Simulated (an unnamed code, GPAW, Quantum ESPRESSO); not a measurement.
# Monolayer T-VSe2: surface electronic structure

Aim: the bands that angle-resolved photoemission would see on monolayer T-VSe2, and the vacuum level. The plain 1×1 cell leaves out the charge-density wave that the real sheet forms.

Main program and level: unnamed code, Quantum ESPRESSO 7.5 and GPAW 26.7.0; DFT, PBEsol, plane-wave PAW, default files, scalar-relativistic, in the first sound run; inputs show where later runs differ.

### 1. Set-up

The cell holds 3 atoms: 2 Se and 1 V. Cell: a = 3.355 Å, b = 3.355 Å, c = 18.067 Å, α = 90.0°, β = 90.0°, γ = 120.0°. It derives from VSe2. How the cell was made: sheets cut from a layered crystal; 1 sheet. Regions: L1, 1 atom (1 Se); L2, 1 atom (1 V); L3, 1 atom (1 Se). Vacuum lies along c.

### 2. Relaxation

Levels and vacuum steps follow bond lengths, so the atoms are relaxed first. A dispersion term is on.

input.yaml reads:

```yaml
crystal:
  lattice:
    - [3.355, 0.0, 0.0]
    - [-1.6775, 2.90551523, 0.0]
    - [0.0, 0.0, 18.067]
  atoms:
    - { symbol: Se, position: [0.333333333, 0.666666667, 0.584878508] }
    - { symbol: V, position: [0.0, 0.0, 0.5], spin: 2.0 }
    - { symbol: Se, position: [0.666666667, 0.333333333, 0.415121492] }
magnetization:
  spin_polarized: true
kpoints:
  mp_grid: { grid: [6, 6, 1] }
scf:
  occupations: { method: fermi_dirac, width: 0.02 }
  n_extra_bands: 8
hamiltonian:
  xc: pbesol
  pseudopotentials: { kind: paw }
  dispersion: d3bj
output:
  forces: true
  write_potential: true
  volumetric_format: []
relax:
  f_tol: 0.03
  max_steps: 45
```

Run with:

```bash
dft run input.yaml --threads 4 --pin off --max-ram 12288MiB --backend cpu --events-out ev --progress --plain --runs-dir out
```

Numbers of over 12 decimals in the logs are rounded to 6 here.

Log:

```text
scf.n_extra_bands = 8 over 23 filled bands (N_el = 45.0): the run solves 31 bands
Engine: dft, x86_64-unknown-linux-gnu
Pseudopotentials: kind: paw
Pseudopotential: Se, paw, valence charge 16, recommended cutoff 420 eV (normal), Se.paw
Pseudopotential: V, paw, valence charge 13, recommended cutoff 420 eV (normal), V.paw
Functional definition: PBEsol
  exchange = pbesol_x
  correlation = pbesol_c
Crystal: 3 atoms, lattice volume = 176.117 Å³
Basis set: ecut = 420 eV, 3493 PW (Γ), exchange–correlation on 48×48×250 points (8 copies of the dense FFT grid, shifted against one another)
Bands: 31, of which v1, the nominal top of the filled ones, is band 23 counted from 1 (22 counted from 0)
Symmetry: 12 space group operations
Space group: P-3m1 (ITA 164), of the structure as read, at distance tolerance 5.6e-5 Å
Magnetic group: BNS 164.85 (UNI 1315), of the structure as read, at distance tolerance 5.6e-5 Å
k-points: 7 of 36
Non-local potential: Se, projectors of the file, l = 0: 2, l = 1: 2, l = 2: 3, l = 3: 1
Non-local potential: V, projectors of the file, l = 0: 3, l = 1: 2, l = 2: 3, l = 3: 1
PAW form: soft (Blöchl's): semilocal exchange-correlation on the pseudo side does not see the compensation charge
PAW frozen core: Se, regenerated for the run's functional, and the local potential with it (the file was generated under x = pbe(κ = 0.804, μ = 0.219515), c = pbe(β = 0.066725))
PAW frozen core: V, regenerated for the run's functional, and the local potential with it (the file was generated under x = pbe(κ = 0.804, μ = 0.219515), c = pbe(β = 0.066725))
PAW one-centre angular grid: Se, 590 points (default); XC on 64 Gauss nodes
PAW one-centre angular grid: V, 590 points (default); XC on 64 Gauss nodes
Initial density: superposition of atomic densities (neutral atoms: chi_scale 0, normalization atom)
Starting moments: Σ|m| = 2 μB on 1 of 3 sites
Initial wavefunctions: pseudopotential atomic-orbital guess
Functional: x = pbesol(κ = 0.804, μ = 0.123457), c = pbesol(β = 0.046)
SCF iter   1: F=—  HF=-13736.822882 eV  |F-HF|=—  |Δ(HF+E_count)|=         —  Δρ=2.38e-2 (↑2.38e-2 ↓1.21e-2)  dr2=1.59e0  dr2_m=2.79e-1  M=1.111 μB ∫|m|=1.734 μB  β_m=0.30  ethr=3.10e-3  ⟨swp⟩=8.4  Hψ=2092  notcnv=0
Mixer restart at iter 1: flushing history
preconditioner: auto → Resta (q_TF=auto, 2.173 Å⁻¹)  ε∞=2.3  [insulator: Δε(μ)=0.137 eV  Ē_g=10.077 eV  σ=0.020 eV  W_gap=0.65  n_scr=18 (ndim 8)  ℏωp=11.5 eV  f_vac=0.634  D(μ)=0.98/eV (n_scr^D=4)  ε∞_Penn≈2.3  vacuum switching on, ρ_ref=7.4e-3 e/Å³]
spin=Collinear: Resta preconditioning applied to the charge; magnetization (m = ρ↑ − ρ↓) channel mixes plain (no charge-response kernel on spin).
SCF iter   2: F=—  HF=-13736.217939 eV  |F-HF|=—  |Δ(HF+E_count)|=   6.05e-1  Δρ=1.05e-2 (↑1.05e-2 ↓1.00e-2)  dr2=5.03e-1  dr2_m=1.12e-1  M=1.110 μB ∫|m|=1.752 μB  β_m=0.41  ethr=3.10e-3  ⟨swp⟩=2.1  Hψ=674  notcnv=0  defer=36
SCF iter   3: F=—  HF=-13736.334621 eV  |F-HF|=—  |Δ(HF+E_count)|=   1.17e-1  Δρ=6.54e-3 (↑6.26e-3 ↓6.54e-3)  dr2=5.76e-2  dr2_m=5.34e-2  M=1.023 μB ∫|m|=1.655 μB  β_m=0.55  ethr=1.12e-3  ⟨swp⟩=2.4  Hψ=600  notcnv=0  defer=41
SCF iter   4: F=—  HF=-13736.571413 eV  |F-HF|=—  |Δ(HF+E_count)|=         —  Δρ=1.25e-2 (↑1.25e-2 ↓1.25e-2)  dr2=9.08e-3  dr2_m=2.49e-1  M=0.613 μB ∫|m|=0.978 μB  β_m=0.55  ethr=1.28e-4  ⟨swp⟩=3.0  Hψ=735  notcnv=0  defer=43
SCF iter   5: F=—  HF=-13736.537215 eV  |F-HF|=—  |Δ(HF+E_count)|=   3.42e-2  Δρ=6.34e-3 (↑6.34e-3 ↓4.68e-3)  dr2=9.48e-3  dr2_m=4.80e-2  M=0.611 μB ∫|m|=0.909 μB  β_m=0.74  ethr=2.02e-5  ⟨swp⟩=3.0  Hψ=771  notcnv=0  defer=42
SCF iter   6: F=—  HF=-13736.538658 eV  |F-HF|=—  |Δ(HF+E_count)|=   1.44e-3  Δρ=1.09e-3 (↑1.03e-3 ↓1.09e-3)  dr2=3.80e-4  dr2_m=1.77e-3  M=0.611 μB ∫|m|=0.843 μB  β_m=0.86  ethr=2.02e-5  ⟨swp⟩=2.5  Hψ=711  notcnv=0  defer=50
SCF iter   7: F=—  HF=-13736.539102 eV  |F-HF|=—  |Δ(HF+E_count)|=   4.44e-4  Δρ=5.72e-5 (↑5.72e-5 ↓4.87e-5)  dr2=9.36e-6  dr2_m=1.98e-6  M=0.611 μB ∫|m|=0.820 μB  β_m=0.87  ethr=8.44e-7  ⟨swp⟩=3.6  Hψ=929  notcnv=0  defer=50
SCF iter   8: F=—  HF=-13736.539098 eV  |F-HF|=—  |Δ(HF+E_count)|=   4.57e-6  Δρ=1.66e-5 (↑1.66e-5 ↓1.55e-5)  dr2=1.61e-6  dr2_m=1.50e-7  M=0.611 μB ∫|m|=0.819 μB  β_m=0.82  ethr=2.08e-8  ⟨swp⟩=2.1  Hψ=755  notcnv=0  defer=50
SCF iter   9: F=-13736.539096 eV  HF=-13736.539098 eV  |F-HF|=1.76e-6  |Δ(HF+E_count)|=   1.48e-7  Δρ=1.74e-5 (↑1.74e-5 ↓1.35e-5)  dr2=1.96e-6  dr2_m=1.75e-8  M=0.611 μB ∫|m|=0.819 μB  ethr=3.57e-9  ⟨swp⟩=8.6  Hψ=2881  notcnv=0
SCF 1 converged in 9 iterations: F = -13736.539096 eV  dr2 = 1.96e-6
  greatest PAW one-centre occupation: 1.000 electrons in one spin orbital (limit 2), on the Se atom at site 2 (counted from 0), in its partial waves of l = 2
relax step   1: F+E_penalty+E_count = -13736.53909575 eV  Δ(F+E_penalty+E_count) = +0.000e0 eV  max|allowed force component| = 1.012e-1 eV/Å  Δτ_max = 0.0000 Å  (9 SCF iters, dr2 threshold 2.25e-5 eV, accepted)
Initial density: handed on by an earlier stage of this run
Starting moments: Σ|m| = 2 μB on 1 of 3 sites; this step starts from the density that it was given
Initial wavefunctions: those handed on with the density
iter 1 solved again at ethr=5.57e-7 eV; its pass at ethr=3.10e-3 eV (dr2=2.51e-4 eV) is discarded
SCF iter   1: F=—  HF=-13736.539698 eV  |F-HF|=—  |Δ(HF+E_count)|=         —  Δρ=2.68e-4 (↑2.68e-4 ↓1.61e-4)  dr2=2.46e-4  dr2_m=1.04e-5  M=0.611 μB ∫|m|=0.824 μB  β_m=0.65  ethr=5.57e-7  ⟨swp⟩=2.1  Hψ=1337  notcnv=0  defer=54
preconditioner: auto → Resta (q_TF=auto, 2.173 Å⁻¹)  ε∞=2.5  [insulator: Δε(μ)=0.195 eV  Ē_g=9.320 eV  σ=0.020 eV  W_gap=0.58  n_scr=18 (ndim 8)  ℏωp=11.5 eV  f_vac=0.644  D(μ)=4.05/eV (n_scr^D=10)  ε∞_Penn≈2.5  vacuum switching on, ρ_ref=6.3e-3 e/Å³]
spin=Collinear: Resta preconditioning applied to the charge; magnetization (m = ρ↑ − ρ↓) channel mixes plain (no charge-response kernel on spin).
SCF iter   2: F=—  HF=-13736.539487 eV  |F-HF|=—  |Δ(HF+E_count)|=   2.11e-4  Δρ=1.30e-4 (↑1.24e-4 ↓1.30e-4)  dr2=1.34e-4  dr2_m=5.22e-7  M=0.611 μB ∫|m|=0.824 μB  β_m=0.38  ethr=5.48e-7  ⟨swp⟩=2.0  Hψ=812  notcnv=0  defer=54
SCF iter   3: F=—  HF=-13736.539571 eV  |F-HF|=—  |Δ(HF+E_count)|=   8.40e-5  Δρ=7.69e-5 (↑6.46e-5 ↓7.69e-5)  dr2=3.10e-5  dr2_m=1.03e-6  M=0.611 μB ∫|m|=0.824 μB  β_m=0.69  ethr=2.99e-7  ⟨swp⟩=2.1  Hψ=608  notcnv=0  defer=54
SCF iter   4: F=—  HF=-13736.539730 eV  |F-HF|=—  |Δ(HF+E_count)|=   1.59e-4  Δρ=3.84e-5 (↑3.09e-5 ↓3.84e-5)  dr2=1.56e-5  dr2_m=3.14e-8  M=0.611 μB ∫|m|=0.824 μB  β_m=0.85  ethr=6.90e-8  ⟨swp⟩=2.0  Hψ=595  notcnv=0  defer=54
SCF iter   5: F=—  HF=-13736.539751 eV  |F-HF|=—  |Δ(HF+E_count)|=   2.11e-5  Δρ=7.34e-6 (↑7.34e-6 ↓4.98e-6)  dr2=4.14e-7  dr2_m=1.97e-8  M=0.611 μB ∫|m|=0.825 μB  β_m=0.80  ethr=3.48e-8  ⟨swp⟩=2.5  Hψ=762  notcnv=0  defer=54
SCF iter   6: F=—  HF=-13736.539751 eV  |F-HF|=—  |Δ(HF+E_count)|=   2.21e-8  Δρ=2.99e-6 (↑2.99e-6 ↓1.36e-6)  dr2=2.76e-8  dr2_m=2.51e-9  M=0.611 μB ∫|m|=0.825 μB  β_m=0.90  ethr=9.20e-10  ⟨swp⟩=3.1  Hψ=629  notcnv=0  defer=54
SCF iter   7: F=-13736.539751 eV  HF=-13736.539751 eV  |F-HF|=6.53e-8  |Δ(HF+E_count)|=   2.27e-8  Δρ=2.74e-6 (↑2.74e-6 ↓2.09e-6)  dr2=7.04e-8  dr2_m=1.84e-10  M=0.611 μB ∫|m|=0.825 μB  ethr=6.13e-11  ⟨swp⟩=6.7  Hψ=2387  notcnv=0
SCF 2 converged in 7 iterations: F = -13736.539751 eV  dr2 = 7.04e-8
relax step   2: F+E_penalty+E_count = -13736.53975057 eV  Δ(F+E_penalty+E_count) = -6.548e-4 eV  max|allowed force component| = 4.255e-2 eV/Å  Δτ_max = 0.0112 Å  (7 SCF iters, accepted)
SCF iter   1: F=—  HF=-13736.539950 eV  |F-HF|=—  |Δ(HF+E_count)|=         —  Δρ=7.76e-5 (↑7.76e-5 ↓4.79e-5)  dr2=2.05e-5  dr2_m=8.80e-7  M=0.611 μB ∫|m|=0.823 μB  β_m=0.65  ethr=4.91e-7  ⟨swp⟩=2.9  Hψ=997  notcnv=0  defer=54
preconditioner: auto → Resta (q_TF=auto, 2.173 Å⁻¹)  ε∞=2.5  [insulator: Δε(μ)=0.198 eV  Ē_g=9.333 eV  σ=0.020 eV  W_gap=0.58  n_scr=18 (ndim 8)  ℏωp=11.5 eV  f_vac=0.645  D(μ)=4.05/eV (n_scr^D=10)  ε∞_Penn≈2.5  vacuum switching on, ρ_ref=6.3e-3 e/Å³]
spin=Collinear: Resta preconditioning applied to the charge; magnetization (m = ρ↑ − ρ↓) channel mixes plain (no charge-response kernel on spin).
SCF iter   2: F=—  HF=-13736.539868 eV  |F-HF|=—  |Δ(HF+E_count)|=   8.17e-5  Δρ=3.80e-5 (↑3.56e-5 ↓3.80e-5)  dr2=1.13e-5  dr2_m=5.15e-8  M=0.611 μB ∫|m|=0.823 μB  β_m=0.39  ethr=4.56e-8  ⟨swp⟩=2.1  Hψ=850  notcnv=0  defer=54
SCF iter   3: F=—  HF=-13736.539876 eV  |F-HF|=—  |Δ(HF+E_count)|=   7.33e-6  Δρ=2.30e-5 (↑1.92e-5 ↓2.30e-5)  dr2=2.81e-6  dr2_m=9.25e-8  M=0.611 μB ∫|m|=0.823 μB  β_m=0.69  ethr=2.50e-8  ⟨swp⟩=2.1  Hψ=587  notcnv=0  defer=54
SCF iter   4: F=—  HF=-13736.539890 eV  |F-HF|=—  |Δ(HF+E_count)|=   1.41e-5  Δρ=1.19e-5 (↑9.38e-6 ↓1.19e-5)  dr2=1.43e-6  dr2_m=3.28e-9  M=0.611 μB ∫|m|=0.823 μB  β_m=0.85  ethr=6.24e-9  ⟨swp⟩=2.2  Hψ=599  notcnv=0  defer=54
SCF iter   5: F=—  HF=-13736.539892 eV  |F-HF|=—  |Δ(HF+E_count)|=   1.81e-6  Δρ=2.89e-6 (↑2.89e-6 ↓1.58e-6)  dr2=3.85e-8  dr2_m=2.46e-9  M=0.611 μB ∫|m|=0.823 μB  β_m=0.78  ethr=3.18e-9  ⟨swp⟩=2.5  Hψ=756  notcnv=0  defer=54
SCF iter   6: F=-13736.539891 eV  HF=-13736.539892 eV  |F-HF|=5.02e-8  |Δ(HF+E_count)|=   7.09e-9  Δρ=2.63e-6 (↑2.63e-6 ↓1.76e-6)  dr2=5.54e-8  dr2_m=3.61e-10  M=0.611 μB ∫|m|=0.823 μB  ethr=8.55e-11  ⟨swp⟩=6.2  Hψ=2496  notcnv=0
SCF 3 converged in 6 iterations: F = -13736.539891 eV  dr2 = 5.54e-8
relax step   3: F+E_penalty+E_count = -13736.53989148 eV  Δ(F+E_penalty+E_count) = -1.409e-4 eV  max|allowed force component| = 3.631e-4 eV/Å  Δτ_max = 0.0033 Å  (6 SCF iters, accepted)
NSCF: frozen V_eff on 7 k-points
the band table was solved once a step of the walk had ended and its energy, with any forces and stress, was formed, with the checks that follow a solve (2785 applications of the Hamiltonian). They found nothing against the state; the energy, forces and stress were not computed again (output.eigenvalues in the input reference)
WARN: The output density's exchange-correlation potential varies sharply where the density is thin. Do not read a vacuum level from v_tot or v_xc, or from such a field of the output density. On a cell that repeats whose density bears no net charge and no dipole along the vacuum's axis use v_es (v_loc + v_h of the components); under efield.dipole_correction with no amplitude use v_es + v_field, which holds any externa [...]
SCF converged after 6 iterations
Magnetization: 0.6111 μB (22.8055 up, 22.1945 down)
Absolute magnetization: 0.8193 μB (∫|ρ↑−ρ↓|, with the PAW one-centre terms)
Spin contamination: 0.0184 ħ² per cell (⟨S²⟩ above its minimum at these occupations)
Per-site moments (μB) at R_I (Å): [(-0.034425, 1.021107), (0.595877, 1.021107), (-0.034425, 1.021107)]
Free energy (F): -13736.539891 eV
Harris-Foulkes:  -13736.539892 eV  (|F-HF|=5.02e-8)
Internal energy: -13736.535358 eV  (E = F + TS)
E sigma→0 (E₀):  -13736.537625 eV
Entropy (-TS):   -0.004534 eV (-1.511 meV/atom)
Fermi energy:    0.256732 eV
--- Per-component energies (eV) ---
  E_band       = -1389.387533
  E_kinetic    = 572.643954
  E_local      = -36119.518415  (includes V_loc(G=0)·N_el)
  E_nonlocal   = -1229.263747
  E_hartree    = 17754.503462
  E_xc         = -336.091209
  E_vxc        = -360.902003  (∫ρ·V_xc dr)
  E_paw        = -4821.871421  (= ΣΔE_a)
  E_vpaw       = 238.628517  (= ΣTr[D̂ρ^β])
  E_aug_tail   = -0.000851  (compensation charges beyond the density's cutoff)
  E_ewald      = 10441.653215
  E_disp       = -0.756925  (pairwise vdW)
  E_core_change = 2.166580  (= ΣΔE_core)
  E_smearing   = -0.004534  (= −TS)
  E_closure    = -0.000000  (closes the sum)
  Σ components = -13736.539891   (vs F -13736.539891, Δ=0.00e0)
--- Forces (eV/Å), atoms counted from 1 ---
  atom   1  Se     0.00000000    -0.00000000     0.00036314
  atom   2  V      0.00000000    -0.00000000     0.00000000
  atom   3  Se    -0.00000000     0.00000000    -0.00036314
  max |Σ_I F_I| component: 4.63e-18 eV/Å
--- Band table (eV; the first three rows and the last of 14) ---
  k-point 0 ↑: bands = [... 19 lower, -1.6510, -0.1588, -0.1588, 0.0949, 1.0836, 1.0836, 3.5894, 3.5894, ... 4 higher]
  k-point 1 ↑: bands = [... 19 lower, -1.6623, -1.0378, -0.6812, -0.1206, 0.9742, 1.2876, 2.4049, 3.3079, ... 4 higher]
  k-point 2 ↑: bands = [... 19 lower, -2.2534, -1.6076, -0.9229, -0.5255, 0.9802, 1.0904, 2.7302, 3.2239, ... 4 higher]
  k-point 6 ↓: bands = [... 19 lower, -3.0036, -2.3582, -2.3582, 1.3071, 1.4169, 1.4169, 2.8846, 2.8846, ... 4 higher]
--- Relaxed structure (3 steps of the walk, 3 accepted, 0 SCFs on fresh bases) ---
  F+E_penalty+E_count = -13736.53989148 eV   max|allowed force component| = 3.631e-4 eV/Å
  atoms:
    - { symbol: Se, position: [0.333333, 0.666667, 0.585311] }
    - { symbol: V, position: [0, 0, 0.5] }
    - { symbol: Se, position: [0.666667, 0.333333, 0.414689] }
```

The job ended after 6.8 s (4 threads of Intel Xeon at 2.70GHz, shared host; peak memory 0.55 GiB; 20 s of CPU time).

Step by step:

```csv
step,energy less that of the first step (eV),largest force component (eV/Å)
1,0.0000,0.1012
2,-0.0007,0.0425
3,-0.0008,0.0004
```

The run keeps the 12 symmetry operations that it works with, so distortions that break them were not tested.

The relaxed structure:

```xyz
3
Lattice="3.3550 0.0000 0.0000 -1.6775 2.9055 0.0000 0.0000 0.0000 18.0670" Properties=species:S:1:pos:R:3
Se    0.0000    1.9370   10.5748
V     0.0000    0.0000    9.0335
Se    1.6775    0.9685    7.4922
```

Numbers from this step:

* free energy: -13736.5399 eV
* energy at zero smearing: -13736.5376 eV
* smearing term TS: 0.004534 eV
* Fermi energy: 0.2567 eV
* magnetization: 0.6111 μB
* absolute magnetization: 0.8193 μB
* site moments: -0.03442, 0.5959, -0.03442 μB
* symmetry operations: 12
* work function, upper face: 5.108 eV
* work function, lower face: 5.108 eV

The relaxation ends 0.3 meV an atom lower, with a largest force component of 3.6e-4 eV/Å.

### 3. Layer-resolved bands, DOS and potential

The main run: bands along the zone's path, the projected DOS and the planar potential.

input.yaml reads:

```yaml
crystal:
  lattice:
    - [3.3550000002, 0.0, 0.0]
    - [-1.6775000001, 2.9055152298, 0.0]
    - [0.0, 0.0, 18.067]
  atoms:
    - { symbol: Se, position: [0.3333333333, 0.6666666667, 0.5853109631] }
    - { symbol: V, position: [0.0, 0.0, 0.5], spin: 2.0 }
    - { symbol: Se, position: [0.6666666667, 0.3333333333, 0.4146890369] }
magnetization:
  spin_polarized: true
kpoints:
  mp_grid: { grid: [12, 12, 1] }
scf:
  occupations: { method: fermi_dirac, width: 0.02 }
  n_extra_bands: 8
hamiltonian:
  xc: pbesol
  pseudopotentials: { kind: paw }
output:
  forces: true
  write_potential: true
  volumetric_format: []
  efg: { contact_densities: true }
  dos:
    projected: true
    de: 0.05
    e_range: [-30, 12]
    method: { smearing: { sigma: 0.12, scheme: gaussian } }
  eigenstates:
    kpoints:
      - [0.33333333, 0.33333333, 0.0]
      - [0.31666667, 0.31666667, 0.0]
      - [0.3, 0.3, 0.0]
      - [0.28333333, 0.28333333, 0.0]
      - [0.26666667, 0.26666667, 0.0]
      - [0.25, 0.25, 0.0]
      # [... 40 more points ...]
      - [0.36666667, 0.26666667, 0.0]
      - [0.35, 0.3, 0.0]
    e_range: [-8.0, 6.0]
    unfold:
      supercell_matrix: [[1, 0, 0], [0, 1, 0], [0, 0, 1]]
      layers:
        axis: 3
        edges: [0.193291, 0.436017, 0.46679, 0.53321, 0.563983, 0.806709]
```

Log:

```text
[...]
Crystal: 3 atoms, lattice volume = 176.117 Å³
Basis set: ecut = 420 eV, 3493 PW (Γ), exchange–correlation on 48×48×250 points (8 copies of the dense FFT grid, shifted against one another)
Bands: 31, of which v1, the nominal top of the filled ones, is band 23 counted from 1 (22 counted from 0)
Symmetry: 12 space group operations
[...]
k-points: 19 of 144
[...]
Starting moments: Σ|m| = 2 μB on 1 of 3 sites
[...]
SCF iter   1: F=—  HF=-13736.726244 eV  |F-HF|=—  |Δ(HF+E_count)|=         —  Δρ=3.89e-2 (↑3.89e-2 ↓1.83e-2)  dr2=1.86e0  dr2_m=1.12e0  M=0.659 μB ∫|m|=0.841 μB  β_m=0.30  ethr=3.10e-3  ⟨swp⟩=8.7  Hψ=5781  notcnv=0
[...]
spin=Collinear: LDOS preconditioning applied to the charge; magnetization (m = ρ↑ − ρ↓) channel mixes plain (no charge-response kernel on spin).
SCF iter   2: F=—  HF=-13736.029929 eV  |F-HF|=—  |Δ(HF+E_count)|=   6.96e-1  Δρ=2.43e-2 (↑2.43e-2 ↓1.27e-2)  dr2=6.08e-1  dr2_m=4.74e-1  M=0.710 μB ∫|m|=0.909 μB  β_m=0.52  ethr=3.10e-3  ⟨swp⟩=2.1  Hψ=1753  notcnv=0  defer=146
[...]
SCF iter  10: F=-13735.772289 eV  HF=-13735.772289 eV  |F-HF|=1.89e-10  |Δ(HF+E_count)|=   4.60e-9  Δρ=3.98e-7 (↑1.58e-7 ↓3.98e-7)  dr2=3.95e-10  dr2_m=8.60e-11  M=0.710 μB ∫|m|=0.923 μB  ethr=4.53e-12  ⟨swp⟩=14.2  Hψ=8307  notcnv=0
SCF 1 converged in 10 iterations: F = -13735.772289 eV  dr2 = 3.95e-10
[...]
NSCF: frozen V_eff on 48 k-points
SCF converged after 10 iterations
Magnetization: 0.7104 μB (22.8552 up, 22.1448 down)
Absolute magnetization: 0.9197 μB (∫|ρ↑−ρ↓|, with the PAW one-centre terms)
[...]
Per-site moments (μB) at R_I (Å): [(-0.033688, 1.021107), (0.668245, 1.021107), (-0.033688, 1.021107)]
Free energy (F): -13735.772289 eV
[...]
Internal energy: -13735.770293 eV  (E = F + TS)
E sigma→0 (E₀):  -13735.771291 eV
Entropy (-TS):   -0.001996 eV (-0.665 meV/atom)
Fermi energy:    0.280560 eV
[...]
--- Forces (eV/Å), atoms counted from 1 ---
  atom   1  Se     0.00000000    -0.00000000     0.02638561
  atom   2  V      0.00000000    -0.00000000     0.00000000
  atom   3  Se    -0.00000000     0.00000000    -0.02638561
  max |Σ_I F_I| component: 1.73e-18 eV/Å
--- PAW observables at the nuclei: V_zz in 10²¹ V/m², potentials from the cell's mean, atoms counted from 1 ---
  atom   1  Se V_zz =   -12.080495   η = 0.0000   by run symmetry: allowed
            electrostatic potential = -4701.170273 V   contact ρ = 262403.902353 e/Å³   contact ρ_s (e/Å³): all electrons +0.001846, valence +0.065002
  atom   2  V  V_zz =    -5.010249   η = 0.0000   by run symmetry: allowed
[...]
atom   3  Se V_zz =   -12.080495   η = 0.0000   by run symmetry: allowed
[...]
--- Band table (eV; the first three rows and the last of 38) ---
  k-point 0 ↑: bands = [... 19 lower, -1.6496, -0.1884, -0.1884, 0.0639, 1.0910, 1.0910, 3.5868, 3.5868, ... 4 higher]
  k-point 1 ↑: bands = [... 19 lower, -1.3559, -0.5275, -0.3688, -0.0271, 0.9828, 1.1900, 3.0976, 3.4858, ... 4 higher]
  k-point 2 ↑: bands = [... 19 lower, -1.6705, -1.0380, -0.7002, -0.1489, 0.9550, 1.2800, 2.3984, 3.3052, ... 4 higher]
  k-point 18 ↓: bands = [... 19 lower, -2.9926, -2.3436, -2.3436, 1.3598, 1.4619, 1.4619, 2.9081, 2.9081, ... 4 higher]
```

Wall time 14 s (4 threads); peak memory 0.7 GiB; 47 s of CPU time.

This step gave:

| Item | Value |
| --- | --- |
| free energy | -13735.7723 eV |
| energy at zero smearing | -13735.7713 eV |
| smearing term TS | 0.001996 eV |
| Fermi energy | 0.2806 eV |
| magnetization | 0.7104 μB |
| absolute magnetization | 0.9197 μB |
| site moments | -0.03369, 0.6682, -0.03369 μB |
| zero of energy | Fermi level |
| share of occupied states in no projected shell | 0.0109 of the occupied states in the window |
| DOS at the Fermi level | 1.625 states/eV/cell |
| work function, upper face | 5.083 eV |
| work function, lower face | 5.083 eV |

[end of part 1 of 8]

[Logs are printed without paths, hosts, clocks, repeated set-up lines and the standing remarks that a program may print on its own settings, such as how far it seeks lower states.]

[Hosts, paths, dates, database ids (printed as entryN), source tags and the programs' standing remarks are cut or masked in the printed files.]

[Maps of the electrostatic potential energy from the unnamed code leave out the sawtooth potential of an applied field or a dipole correction, so their vacuum need not be flat; work functions include it.]
